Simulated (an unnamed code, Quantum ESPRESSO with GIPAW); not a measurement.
# Shieldings and field gradients in Al2Si2O5(OH)4, part 2 of 2

What would the 29Si NMR spectrum of Al2Si2O5(OH)4 look like, and which site gives which line?

Quantum ESPRESSO with GIPAW; PBEsol.

So far. Step 3 (GIPAW: job nmr): In this run the largest span is that of O(5) (site symmetry m), with principal values 165.1, 173.1 and 237.7 ppm. On O(1) the most shielded direction lies 4° off its short bond to H.

### Step 4. Quadrupolar couplings

Level of this step: DFT, PBEsol, plane-wave PAW, default files, scalar-relativistic, field gradients (unnamed code).

2H, 27Al and 17O have a quadrupole moment, which couples to the field gradient and broadens the lines. The gradient is a property of the ground-state density and needs no response; it is taken from a second code that counts the whole PAW charge. C_Q = eQV_zz/h, with Q = 0.00285783 barn for 2H, 0.1466 barn for 27Al, -0.02558 barn for 17O.

This step: DFT, PBEsol, plane-wave PAW, default files (PAW set soft_2), scalar-relativistic, field gradients (unnamed code), on the same atoms.

Input file input.yaml:

```yaml
crystal:
  lattice:
    - [2.624023, -4.509579, 0.0]
    - [2.624023, 4.509579, 0.0]
    - [-0.229061, 0.0, 7.133833]
  atoms:
    - { symbol: Si, position: [0.3224307432, 0.6643118838, 0.8710526875] }
    - { symbol: Si, position: [0.6643118838, 0.3224307432, 0.8710526875] }
    - { symbol: Al, position: [0.3415847169, 0.0128479695, 0.4849579845] }
    - { symbol: Al, position: [0.0128479695, 0.3415847169, 0.4849579845] }
    - { symbol: O, position: [0.2840516063, 0.2840516063, 0.3493597889] }
    - { symbol: O, position: [0.669912018, 0.0587013457, 0.3576418351] }
    - { symbol: O, position: [0.0587013457, 0.669912018, 0.3576418351] }
    - { symbol: O, position: [0.0601080406, 0.0601080406, 0.6333904923] }
    - { symbol: O, position: [0.6747245132, 0.2957264064, 0.6461672094] }
    - { symbol: O, position: [0.2957264064, 0.6747245132, 0.6461672094] }
    - { symbol: O, position: [0.4896426212, 0.4896426212, 0.945461216] }
    - { symbol: O, position: [0.5116004956, 0.997139959, 0.9657086351] }
    - { symbol: O, position: [0.997139959, 0.5116004956, 0.9657086351] }
    - { symbol: H, position: [0.6565846953, 0.020497112, 0.222320466] }
    - { symbol: H, position: [0.020497112, 0.6565846953, 0.222320466] }
    - { symbol: H, position: [0.3999136495, 0.3999136495, 0.2458777609] }
    - { symbol: H, position: [0.8735222237, 0.8735222237, 0.6278141066] }
kpoints:
  mp_grid: { grid: [4, 4, 3] }
scf:
  occupations: { method: fixed }
hamiltonian:
  xc: pbesol
  pseudopotentials: { kind: paw, frozen_core: stored }
output:
  forces: false
  stress: false
  efg:
    quadrupole_moments_barn: { Al: 0.1466, O: -0.02558, H: 0.00285783 }
```

The run is started by

```
> dft run input.yaml --threads 4 --pin off --max-ram 16384MiB --backend cpu --events-out ev --progress --plain --runs-dir out
```

Log:

```text
[... set-up, SCF cycles and energies left out ...]
--- PAW observables at the nuclei: V_zz in 10²¹ V/m², potentials from the cell's mean, atoms counted from 1 ---
  atom   1  Si V_zz =    -1.455201   η = 0.4290   by run symmetry: allowed
  atom   2  Si V_zz =    -1.455201   η = 0.4290   by run symmetry: allowed
  atom   3  Al V_zz =    -1.147759   η = 0.8138   by run symmetry: allowed   C_q = -4.0685 MHz
  atom   4  Al V_zz =    -1.147759   η = 0.8138   by run symmetry: allowed   C_q = -4.0685 MHz
  atom   5  O  V_zz =   +12.602742   η = 0.6412   by run symmetry: allowed   C_q = -7.7951 MHz
  atom   6  O  V_zz =   +11.811581   η = 0.7057   by run symmetry: allowed   C_q = -7.3057 MHz
  atom   7  O  V_zz =   +11.811581   η = 0.7057   by run symmetry: allowed   C_q = -7.3057 MHz
  atom   8  O  V_zz =   +11.876141   η = 0.5399   by run symmetry: allowed   C_q = -7.3457 MHz
  atom   9  O  V_zz =    -5.715745   η = 0.8863   by run symmetry: allowed   C_q = +3.5353 MHz
  atom  10  O  V_zz =    -5.715745   η = 0.8863   by run symmetry: allowed   C_q = +3.5353 MHz
  atom  11  O  V_zz =    +9.107188   η = 0.4537   by run symmetry: allowed   C_q = -5.6330 MHz
  atom  12  O  V_zz =    +8.320100   η = 0.5602   by run symmetry: allowed   C_q = -5.1462 MHz
  atom  13  O  V_zz =    +8.320100   η = 0.5602   by run symmetry: allowed   C_q = -5.1462 MHz
  atom  14  H  V_zz =    +3.901833   η = 0.0578   by run symmetry: allowed   C_q = +0.2696 MHz
  atom  15  H  V_zz =    +3.901833   η = 0.0578   by run symmetry: allowed   C_q = +0.2696 MHz
  atom  16  H  V_zz =    +4.208317   η = 0.0733   by run symmetry: allowed   C_q = +0.2908 MHz
  atom  17  H  V_zz =    +4.032296   η = 0.0438   by run symmetry: allowed   C_q = +0.2786 MHz
[the lines on potentials at the nuclei are left out]
```

Wall time 3 s (4 threads of Arm Neoverse V1, shared host); peak memory 0.49 GiB; 11 s of CPU time.

Among nuclei of half-integer spin the second-order effect is largest for 17O on O(1) (spin 5/2, C_Q -7.80 MHz): at 9.4 T it moves the centre of gravity of the MAS line by -141 ppm from δ_iso, and by a quarter of that at twice the field, by δ_Q = −(3/40)(C_Q/ν0)²(1 + η²/3)[I(I+1) − 3/4]/[I²(2I−1)²] × 10⁶ ppm with ν0 = 54.3 MHz.

### Step 5. NMR parameters by site

Spectra are read against a reference compound, and shifts rise as shieldings fall. A slope other than one corrects for the functional's tendency to overstate or understate differences of shielding. For ¹H and ⁷Li, with little paramagnetic shielding, slope and scatter come mostly from geometry, vibration and the shape term.

Shifts follow from reference lines fitted to measured solids with this functional and these files. 29Si: δ = (325.4 − σ), zero at TMS, fitted to 9 measured values, from BaSiO3, CaAl2Si2H4O10, Li2Si2O5, LiAlSi2O6, Na2Si2O5, SiO2 and SrLi2SiO4, with a scatter of 1.6 ppm r.m.s. (this compound left out), with σ taken with the shape term of a sphere (8.3 ppm here); 1H: δ = (29.71 − σ) / 1.204, zero at TMS, fitted to 11 measured values, from Ca(BH4)2, Ca(OH)2, CsH2PO4, LiBH4, LiH, MgH2, NaH, NaOH and NH4H2PO4, with a scatter of 0.61 ppm r.m.s., with σ taken with the shape term of a sphere (8.3 ppm here). Kinds of site that fitted badly were split off after the misses were seen, so the scatter is that of the points kept.

Covalently bonded atoms count as neighbours within 1.18 times the sum of their radii. Otherwise a cation's neighbours lie within 1.2 times its shortest bond (1.3 for large cations, each anion's radius taken off where they differ), and an anion's are the cations that count it.

```tsv
site	atom no.	atoms in cell	surroundings	bonds (Å)	δ_iso (ppm)	C_Q (MHz)	η_Q
Si	1	2	SiO4, Q3	1.61 to 1.64	-92.7	-	-
Al	3	2	AlO6	1.86 to 2.04	-	-4.07	0.81
O(1)	5	1	hydroxyl; 3 neighbours	0.97 to 1.87	-	-7.80	0.64
O(2)	6	2	hydroxyl; 3 neighbours	0.98 to 1.87	-	-7.31	0.71
O(3)	8	1	hydroxyl; 3 neighbours	0.98 to 1.93	-	-7.35	0.54
O(4)	9	2	non-bridging on Si; 3 neighbours	1.61 to 2.04	-	3.54	0.89
O(5)	11	1	bridging Si-O-Si, 142°	1.631	-	-5.63	0.45
O(6)	12	2	bridging Si-O-Si, 131°	1.641	-	-5.15	0.56
H(1)	14	2	bound to O, H bond to O at 1.95 Å	0.977	3.01	0.270	0.06
H(2)	16	1	bound to O, H bond to O at 2.21 Å	0.972	2.08	0.291	0.07
H(3)	17	1	bound to O	0.979	1.34	0.279	0.04
```

By surroundings the O shieldings are non-bridging on Si: 174.4; bridging Si-O-Si: 187.5 to 192.0; hydroxyl: 209.0 to 225.9 ppm. The 3 H sites spread over 2.01 ppm in shielding, from H(1) (least shielded) to H(3).

Simulated spectrum, 29Si MAS at 40 kHz, 7.05 T (59.7 MHz), lines broadened by 0.8 ppm; rigid lattice, with dipolar and J couplings left out: a single narrow line at -92.7 ppm.

Simulated spectrum: 1H MAS at 60 kHz, 23.5 T (1000.6 MHz), lines broadened by 0.5 ppm; rigid lattice, with dipolar and J couplings left out. Lines over 1.5 % of the strongest (ppm: area): 3.01: 1.00, 2.08: 0.50, 1.34: 0.50.

At this broadening the 3 isotropic lines are resolved; in a real sample the residual dipolar coupling among these abundant spins may hide that.

Simulated spectrum: 27Al fast MAS, 16.4 T (182.1 MHz), central transition to second order, lines broadened by 1 ppm; the axis counts ppm from the isotropic position of Al, as −Δσ; rigid lattice, with dipolar and J couplings and satellite transitions left out.

| offset (ppm) | intensity |
| --- | --- |
| 4.3 | 0.00 |
| 3.8 | 0.00 |
| 3.2 | 0.00 |
| 2.7 | 0.00 |
| 2.2 | 0.00 |
| 1.7 | 0.01 |
| 1.2 | 0.01 |
| 0.7 | 0.03 |
| 0.2 | 0.12 |
| -0.4 | 0.29 |
| -0.8 | 0.38 |
| -1.4 | 0.44 |
| -1.9 | 0.50 |
| -2.4 | 0.59 |
| -2.9 | 0.73 |
| -3.4 | 0.92 |
| -3.9 | 1.00 |
| -4.0 | 1.00 |
| -4.4 | 0.85 |
| -5.0 | 0.53 |
| -5.5 | 0.37 |
| -6.0 | 0.31 |
| -6.5 | 0.28 |
| -7.0 | 0.24 |
| -7.6 | 0.18 |
| -8.0 | 0.11 |
| -8.6 | 0.04 |
| -9.1 | 0.01 |
| -9.6 | 0.01 |
| -10.1 | 0.00 |
| -10.6 | 0.00 |
| -11.1 | 0.00 |
| -11.6 | 0.00 |
| -12.2 | 0.00 |
| -12.6 | 0.00 |

Most prominent maxima (ppm: height): -3.9: 1.00.

### Step 6. What came out

| Item | Value |
| --- | --- |
| 29Si shift | -92.7 ppm |
| 1H shift | 3.01, 2.08, 1.34 ppm |
| 2H size of C_Q | 0.270, 0.291, 0.279 MHz |
| 27Al shielding without shape term | 537.3 ppm |
| 27Al size of C_Q | 4.07 MHz |
| 17O shielding without shape term | 174.4, 187.5, 192.0, 209.0, 220.9, 225.9 ppm |
| 17O size of C_Q | 3.54, 5.15, 5.63, 7.35, 7.31, 7.80 MHz |

In words: 29Si has one site (SiO4, Q3), with isotropic shift -92.7 ppm. 1H has 3 sites, in the ratio 2:1:1: H(1) (bound to O, H bond to O at 1.95 Å) at a shift of 3.01, H(2) (bound to O, H bond to O at 2.21 Å) at a shift of 2.08 and H(3) (bound to O) at a shift of 1.34 ppm. No sound run at another cutoff or mesh is at hand, so convergence rests on the f-sum rule and on experience with these files. Hydrogen's values are less sure: spans of ¹H carry errors of some ppm on PAW files, the bulk susceptibility matters on its narrow scale, and it is treated as a fixed classical nucleus at 0 K. In PBE checks against another PAW code, field gradients made this way came out (cores as stored) 4 to 9 % larger on O (three silicas and corundum) and 6 % smaller on Al (corundum alone). This build of gipaw.x prints that it is not audited and that its numbers are no references by themselves. It also reports spline_ps as false although the input sets it; why was not traced. The field gradients use PAW files made for PBE.

[Banner, clock, file and message-heading lines were taken out of the pw.x and gipaw.x logs.]

[Logs are printed without paths, hosts, clocks, repeated set-up lines and the standing remarks that a program may print on its own settings, such as how far it seeks lower states.]

[Hosts, paths, dates, database ids (printed as entryN), source tags and the programs' standing remarks are cut or masked in the printed files.]

[Where no reference line passes its bar on scatter, no shift is given, so a measured shift of this compound may stand uncompared.]

[This study's Quantum ESPRESSO runs used a patched development version (8.0dev).]
